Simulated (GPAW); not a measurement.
# MgS (Fm-3m): refractive index against wavelength

The refractive index of MgS (Fm-3m) below the direct gap (3.72 eV on the mesh) is read from one computed spectrum, n = √(Re ε).

Cell: a, b, c = 3.679, 3.679, 3.679 Å (primitive vectors), 2 atoms.

Method: GPAW 26.7.0, PBE, RPA, k-mesh 12×12×12, local fields up to 50 eV, Lorentzian half width 0.15 eV.

Launch of the response step: `OMP_NUM_THREADS=1 python df.py`. The run took 36 s, its band step included, on 1 thread of Arm Neoverse V1, with other jobs on the host.

| wavelength (nm) | photon energy E (eV) | n |
| --- | --- | --- |
| 1550 | 0.800 | 2.2508 |
| 1310 | 0.946 | 2.2562 |
| 1064 | 1.165 | 2.2661 |
| 850 | 1.459 | 2.2831 |
| 700 | 1.771 | 2.3065 |
| 633 | 1.959 | ? |
| 532 | 2.331 | 2.3650 |

In the single-oscillator model n² − 1 = E₀E_d/(E₀² − E²), so 1/(n² − 1) = E₀/E_d − E²/(E₀E_d) is linear in E².

Working, on the rows shown:

| x = E² (eV²) | y = 1/(n² − 1) |
| --- | --- |
| 0.639837 | 0.245936 |
| 0.895757 | 0.244473 |
| 1.35784 | 0.241826 |
| 2.12762 | 0.237386 |
| 3.13716 | 0.231485 |
| 5.43137 | 0.217712 |

Means: x̄ = 2.2649, ȳ = 0.23647. Σ(x − x̄)(y − ȳ) = -0.09507, Σ(x − x̄)² = 16.14. Slope = -0.09507 / 16.14 = -0.005889; intercept = ȳ − slope · x̄ = 0.24981. Turned back into n, the line misses the rows shown by at most 0.00061.

**Question.** What does the fit predict for the withheld row, and how well does it do?

**Answer.** At x = 3.8364 the line gives y = 0.22722, that is 2.3240. The run gave 2.3235, so the interpolation is off by 0.00053, 0.5 % of the range in the table.

Refitted with all rows, the slope is -0.005879 and the intercept 0.2498. These give E₀ = √(intercept/−slope) = 6.52 eV and E_d = E₀/intercept = 26.1 eV; E₀ is 1.8 times the direct gap. The electronic limit at long wavelengths, without lattice vibrations, is n = √(1 + 1/intercept) = 2.237. Excitons are left out; PBE gaps are as a rule too small. The values come from a sum over the points of one k-mesh and carry its error, which grows as the direct gap shrinks. The local-field cutoff holds few shells of reciprocal vectors for this small cell, so ε∞ can read a few per cent high.
